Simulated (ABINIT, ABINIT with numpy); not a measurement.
Computed results, one entry a study.

```xyz
2
Lattice="-2.389 0.000 2.389 0.000 2.389 2.389 -2.389 2.389 0.000" Properties=species:S:1:pos:R:3 pbc="T T T" subject="Zero-point renormalisation of the gap of BAs by perturbation theory" method="DFT LDA, scalar-relativistic, plane waves, PseudoDojo norm-conserving pseudopotentials" program="ABINIT 10.8.3 and ABINIT with numpy post-processing" settings_of_one_run="cutoff 40 Ha, 32×32×32 k-mesh, fixed occupations, 4×4×4 q-mesh, fine mesh 32×32×32, 19 bands, sternheimer 1, zcut 0.01 eV, froehlich correction on" cost="12 runs, 73 min in all on 4 MPI ranks of Arm Neoverse V1, shared host (the runs of this entry)" notes="The program’s warnings: nkpt*nsppol (897) is not a multiple of nproc spkpt (4)
. The Fröhlich pole makes the plain sum converge as a + b/N at large N. The last two meshes, N = 24 and 32, extrapolate to a = -94 meV, against -94 meV with the analytic term on the densest mesh; coarser meshes do not yet follow the law. Thermal expansion and anharmonic terms are left out, and cutoffs and meshes are modest. Spin–orbit coupling is left out, which can shift and split bands of the heavier elements." kohn_sham_gap="1.14 eV" zero_point_shift_of_the_gap_4x4x4_wavevectors="-148 meV on the mass shell, -99 meV linearised" zero_point_shift_of_the_gap_8x8x8_wavevectors="-96 meV on the mass shell, -86 meV linearised" zero_point_shift_of_the_gap_16x16x16_wavevectors="-94 meV on the mass shell, -89 meV linearised" zero_point_shift_of_the_gap_24x24x24_wavevectors="-94 meV on the mass shell, -89 meV linearised" zero_point_shift_of_the_gap_32x32x32_wavevectors="-94 meV on the mass shell, -89 meV linearised" shift_at_300_k_densest_mesh="-120 meV"
B     0.000    0.000    0.000
As   -1.194    1.194    1.194
```

[Launcher and loader lines and one remark on files are left out of these logs.]

[Logs are printed without paths, hosts, clocks, repeated set-up lines and the standing remarks that a program may print on its own settings, such as how far it seeks lower states.]

[Hosts, paths, dates, database ids (printed as entryN), source tags and the programs' standing remarks are cut or masked in the printed files.]
